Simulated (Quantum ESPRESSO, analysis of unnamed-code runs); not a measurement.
# A hop of H in Ge3N4 (P6_3/m), charge +1 (Quantum ESPRESSO), part 3 of 3

Aim: the barrier of one jump in Ge3N4 (P6_3/m) at charge +1: H transfer from N to N. The model is a cell of 56 host atoms with 1 H put in; H is the atom that moves.

Quantum ESPRESSO 7.5; Quantum ESPRESSO plane-wave DFT, PBEsol, GBRV 1.5 PBEsol potentials; nudged elastic band between two relaxed defect structures at fixed charge in a uniform background.

So far: The starting structure; Relaxation of the start point, charge +1; Relaxation of the end point, charge +1.

### Step 4. Nudged elastic band, charge +1

3 movable images are laid between the ends by interpolation. Each image feels the true force across the path and a spring force along it. The highest image is set to climb to the top of the path.

This step: Quantum ESPRESSO plane-wave DFT, PBEsol, GBRV 1.5 PBEsol potentials; nudged elastic band between two relaxed defect structures at fixed charge in a uniform background.

Input file neb.in:

```
BEGIN
BEGIN_PATH_INPUT
&PATH
  restart_mode = 'from_scratch'
  string_method = 'neb'
  nstep_path = 45
  ds = 1.5
  opt_scheme = 'broyden'
  num_of_images = 5
  k_max = 0.3
  k_min = 0.2
  CI_scheme = 'auto'
  path_thr = 0.05
/
END_PATH_INPUT
BEGIN_ENGINE_INPUT
&CONTROL
  prefix = 'pwscf'
  outdir = './tmp'
  pseudo_dir = './pseudo'
  disk_io = 'low'
/
&SYSTEM
  ibrav = 0
  nat = 57
  ntyp = 3
  ecutwfc = 40
  ecutrho = 324
  nbnd = 252
  occupations = 'fixed'
  tot_charge = 1
  nosym = .true.
/
&ELECTRONS
  conv_thr = 6d-08
  electron_maxstep = 100
  mixing_beta = 0.5
/
ATOMIC_SPECIES
Ge    72.6300 ge_pbesol_v1.4.uspp.F.UPF
N     14.0070 n_pbesol_v1.2.uspp.F.UPF
H      1.0080 h_pbesol_v1.4.uspp.F.UPF
CELL_PARAMETERS angstrom
   8.0564825083    0.0000000000    0.0000000000
  -4.0282412042    6.9771185142    0.0000000000
   0.0000000000    0.0000000000   12.3376563765
BEGIN_POSITIONS
FIRST_IMAGE
ATOMIC_POSITIONS crystal
Ge     0.8250273955    0.2331464069    0.1851087551
Ge     0.5936867333    0.8280710797    0.0606850486
Ge     0.2314159277    0.4080986495    0.0606269164
Ge     0.7684277444    0.5964488482    0.1851799703
Ge     0.4053080123    0.1768395251    0.1851119424
Ge     0.1739052414    0.7707983625    0.0607393265
N      0.6663324292    0.3354873132    0.1859320514
N      0.3328573606    0.6689114483    0.0576714057
N      0.6634217732    0.9713856102    0.1855129822
N      0.7024778061    0.6747203195    0.0606263438
N      0.9691205125    0.2978860723    0.0605499824
N      0.0303078818    0.6971523199    0.1854215124
N      0.3268649034    0.0329266536    0.0604743066
N      0.3049785544    0.3382756812    0.1854291734
Ge     0.8258066723    0.2349804654    0.4342746408
Ge     0.5939870828    0.8277482630    0.3097803603
Ge     0.2312590755    0.4082281348    0.3096587441
Ge     0.7670706681    0.5953178599    0.4344648787
Ge     0.4065484696    0.1763129278    0.4343390701
Ge     0.1740767357    0.7708160681    0.3096568765
N      0.6664354206    0.3354543111    0.4356108730
N      0.3331142176    0.6689962203    0.3170993157
N      0.6637926852    0.9723639254    0.4349845039
N      0.7049036981    0.6765537124    0.3103035434
N      0.9691827358    0.2979461113    0.3100850418
N      0.0296123922    0.6956752595    0.4349476175
N      0.3257434698    0.0329100696    0.3101772045
N      0.3066259638    0.3389216735    0.4348695066
Ge     0.8271549175    0.2358940206    0.6860124723
Ge     0.6066974125    0.8358420286    0.5595540510
Ge     0.2267576983    0.3953603804    0.5595081427
Ge     0.7660702309    0.5955282825    0.6861079862
Ge     0.4063076132    0.1750543481    0.6859414823
Ge     0.1659416302    0.7752502139    0.5595755512
N      0.6665023440    0.3353963791    0.6846279345
N      0.3330911519    0.6689847286    0.5776534157
N      0.6718649462    0.9734900568    0.6856186715
N      0.7030680013    0.6741240393    0.5598266969
N      0.9686305037    0.2986405927    0.5596594772
N      0.0284606529    0.7026274628    0.6857362750
N      0.3272388988    0.0334747196    0.5596854453
N      0.2998368065    0.3309474842    0.6856376211
Ge     0.8256207174    0.2342756928    0.9360689160
Ge     0.5981848766    0.8308702733    0.8114847490
Ge     0.2303983390    0.4042948058    0.8114925952
Ge     0.7674434232    0.5958850463    0.9362069952
Ge     0.4060431703    0.1763563201    0.9359197493
Ge     0.1710861034    0.7717484806    0.8116354542
N      0.6664612580    0.3355387883    0.9354929028
N      0.3332566798    0.6690725342    0.7980596103
N      0.6654917222    0.9720944059    0.9356168538
N      0.6998457672    0.6721192469    0.8110804963
N      0.9699080589    0.3025506655    0.8110491861
N      0.0297206877    0.6983739871    0.9357778373
N      0.3302707685    0.0321609566    0.8109072568
N      0.3038954046    0.3364292387    0.9355836889
H      0.3333358178    0.6690634557    0.6672335079
INTERMEDIATE_IMAGE
ATOMIC_POSITIONS crystal
Ge     0.8253079504    0.2335074904    0.1850905130
Ge     0.5938392611    0.8283675374    0.0606656760
[... 55 atom lines left out ...]
INTERMEDIATE_IMAGE
ATOMIC_POSITIONS crystal
Ge     0.8255905768    0.2338627866    0.1850718641
Ge     0.5939671613    0.8286399462    0.0606212192
[... 55 atom lines left out ...]
INTERMEDIATE_IMAGE
ATOMIC_POSITIONS crystal
Ge     0.8259039051    0.2342567748    0.1850511608
Ge     0.5941150266    0.8289482892    0.0605705339
[... 55 atom lines left out ...]
LAST_IMAGE
ATOMIC_POSITIONS crystal
Ge     0.8262033470    0.2346342931    0.1850326193
Ge     0.5942594526    0.8292525982    0.0605206533
[... 16 atom lines left out ...]
Ge     0.4100711137    0.1831378722    0.4286407756
[... 3 atom lines left out ...]
N      0.6681436613    0.9726248337    0.4373414795
[... 2 atom lines left out ...]
N      0.0332911273    0.7121843769    0.4359514591
[... 3 atom lines left out ...]
Ge     0.6015685902    0.8239119301    0.5605347028
[... 2 atom lines left out ...]
Ge     0.4101282170    0.1830821327    0.6923639460
Ge     0.1700137969    0.7565580512    0.5605232334
[... 1 atom line left out ...]
N      0.3383564054    0.6678099837    0.5605391969
N      0.6683077585    0.9726177581    0.6837263740
[... 2 atom lines left out ...]
N      0.0333123283    0.7122897327    0.6850972322
N      0.3565597374    0.0321435103    0.5604931534
[... 8 atom lines left out ...]
N      0.3335169165    0.6678979650    0.8077824209
[... 6 atom lines left out ...]
H      0.4858300176    1.0319506325    0.5603995679
END_POSITIONS
K_POINTS gamma
END_ENGINE_INPUT
END
```

Run with:

```sh
> OMP_NUM_THREADS=1 mpirun -n 4 neb.x -ni 2 -inp neb.in > neb.out
```

Log:

```text
[shortened: banners, details of potentials and solvers, and blank lines are left out]
[banner, memory and clock lines left out]
     path-images division:  nimage    =       2
     initial path length           =  5.6302 bohr
     initial inter-image distance  =  1.4075 bohr
     string_method                 =    neb
     restart_mode                  =    from_scratch
     opt_scheme                    =    broyden
     num_of_images                 =    5
     nstep_path                    =    45
     CI_scheme                     =    auto
     first_last_opt                =    F
     use_freezing                  =    F
     ds                            =    1.5000 a.u.
     k_max                         =    0.3000 a.u.
     k_min                         =    0.2000 a.u.
     path_thr                      =    0.0500 eV / A
     ------------------------------ iteration   1 ------------------------------
     activation energy (->) =   3.608356 eV
     activation energy (<-) =   3.066466 eV
     image        energy (eV)        error (eV/A)        frozen
         1     -78394.8537217            0.017437            T
         2     -78392.9463334            5.179561            F
         3     -78391.2453660            5.274380            F
         4     -78392.4058166            2.828881            F
         5     -78394.3118324            0.018950            T
     climbing image =  3
     path length          =  5.630 bohr
[...]
------------------------------ iteration   6 ------------------------------
     activation energy (->) =   2.782546 eV
     activation energy (<-) =   2.240657 eV
     image        energy (eV)        error (eV/A)        frozen
         1     -78394.8537217            0.017437            T
         2     -78393.7185054            0.623731            F
         3     -78392.0711755            0.540647            F
         4     -78393.5837300            0.535772            F
         5     -78394.3118324            0.018950            T
     climbing image =  3
     path length          =  5.827 bohr
[...]
------------------------------ iteration  11 ------------------------------
     activation energy (->) =   2.718630 eV
     activation energy (<-) =   2.176741 eV
     image        energy (eV)        error (eV/A)        frozen
         1     -78394.8537217            0.017437            T
         2     -78393.6717337            0.209668            F
         3     -78392.1350917            0.231444            F
         4     -78393.7431385            0.123355            F
         5     -78394.3118324            0.018950            T
     climbing image =  3
     path length          =  5.919 bohr
[...]
------------------------------ iteration  16 ------------------------------
     activation energy (->) =   2.652992 eV
     activation energy (<-) =   2.111103 eV
     image        energy (eV)        error (eV/A)        frozen
         1     -78394.8537217            0.017437            T
         2     -78393.7670775            0.368363            F
         3     -78392.2007292            0.285726            F
         4     -78393.7092783            0.214224            F
         5     -78394.3118324            0.018950            T
     climbing image =  3
     path length          =  6.122 bohr
[...]
------------------------------ iteration  21 ------------------------------
     activation energy (->) =   2.624853 eV
     activation energy (<-) =   2.082964 eV
     image        energy (eV)        error (eV/A)        frozen
         1     -78394.8537217            0.017437            T
         2     -78393.6754443            0.141472            F
         3     -78392.2288684            0.143195            F
         4     -78393.7645483            0.176602            F
         5     -78394.3118324            0.018950            T
     climbing image =  3
     path length          =  6.246 bohr
[...]
------------------------------ iteration  26 ------------------------------
     activation energy (->) =   2.619675 eV
     activation energy (<-) =   2.077786 eV
     image        energy (eV)        error (eV/A)        frozen
         1     -78394.8537217            0.017437            T
         2     -78393.7299004            0.069397            F
         3     -78392.2340468            0.099081            F
         4     -78393.7136935            0.060788            F
         5     -78394.3118324            0.018950            T
     climbing image =  3
     path length          =  6.230 bohr
[...]
------------------------------ iteration  31 ------------------------------
     activation energy (->) =   2.615999 eV
     activation energy (<-) =   2.074109 eV
     image        energy (eV)        error (eV/A)        frozen
         1     -78394.8537217            0.017437            T
         2     -78393.7121441            0.041136            F
         3     -78392.2377229            0.028224            F
         4     -78393.7320431            0.019562            F
         5     -78394.3118324            0.018950            T
     climbing image =  3
     path length          =  6.264 bohr
[...]
neb: convergence achieved in  31 iterations
```

The path, image by image:

```
image  path (Å)  energy (eV)      H57: x, y, z (Å)
    0     0.000       0.0000  -0.010, 4.668, 8.232
    1     1.042       1.1416  -0.112, 5.440, 7.812
    2     1.891       2.6160  -0.293, 6.070, 7.346
    3     2.539       1.1217  -0.371, 6.642, 7.223
    4     3.315       0.5419  -0.243, 7.200, 6.914
```

Read from the output:

| Quantity | Value |
| --- | --- |
| barrier forward | 2.616 eV |
| barrier backward | 2.074 eV |
| end less start | 0.5419 eV |
| hop length | 2.864 Å |

The band met its tolerance of 0.05 eV/Å after 31 iterations, with image 2 on top (the start counts as 0). H57, which moves farthest between the ends, has 1 N at 1.11 Å nearest at the start and 1 N at 1.30 Å at the top.

### Step 5. What came out

```
barrier forward                         : 2.62 eV
barrier backward                        : 2.07 eV
end less start                          : 0.54 eV
hop length                              : 2.86 Å
band iterations, as the log counts them : 31
```

The top of the band lies 2.62 eV above the start and 2.07 eV above the end. The ends differ by 0.54 eV, so they aren't like places or like states; the smaller barrier is only the way out of the higher one. For hydrogen, zero-point energy and tunnelling change the rate much, so no rate follows from this barrier alone. The order of the top as a saddle was not checked for all atoms, so a bent path could be lower. No image-charge correction is applied; it largely cancels along a path if the charge stays localised alike. What this leaves open: sampling at the zone centre alone can move energies of charged and open-shell states by tenths of an eV or more in cells of this size; periodic copies of the defect are only 8.1 Å apart.

[Logs are printed without paths, hosts, clocks, repeated set-up lines and the standing remarks that a program may print on its own settings, such as how far it seeks lower states.]

[Hosts, paths, dates, database ids (printed as entryN), source tags and the programs' standing remarks are cut or masked in the printed files.]
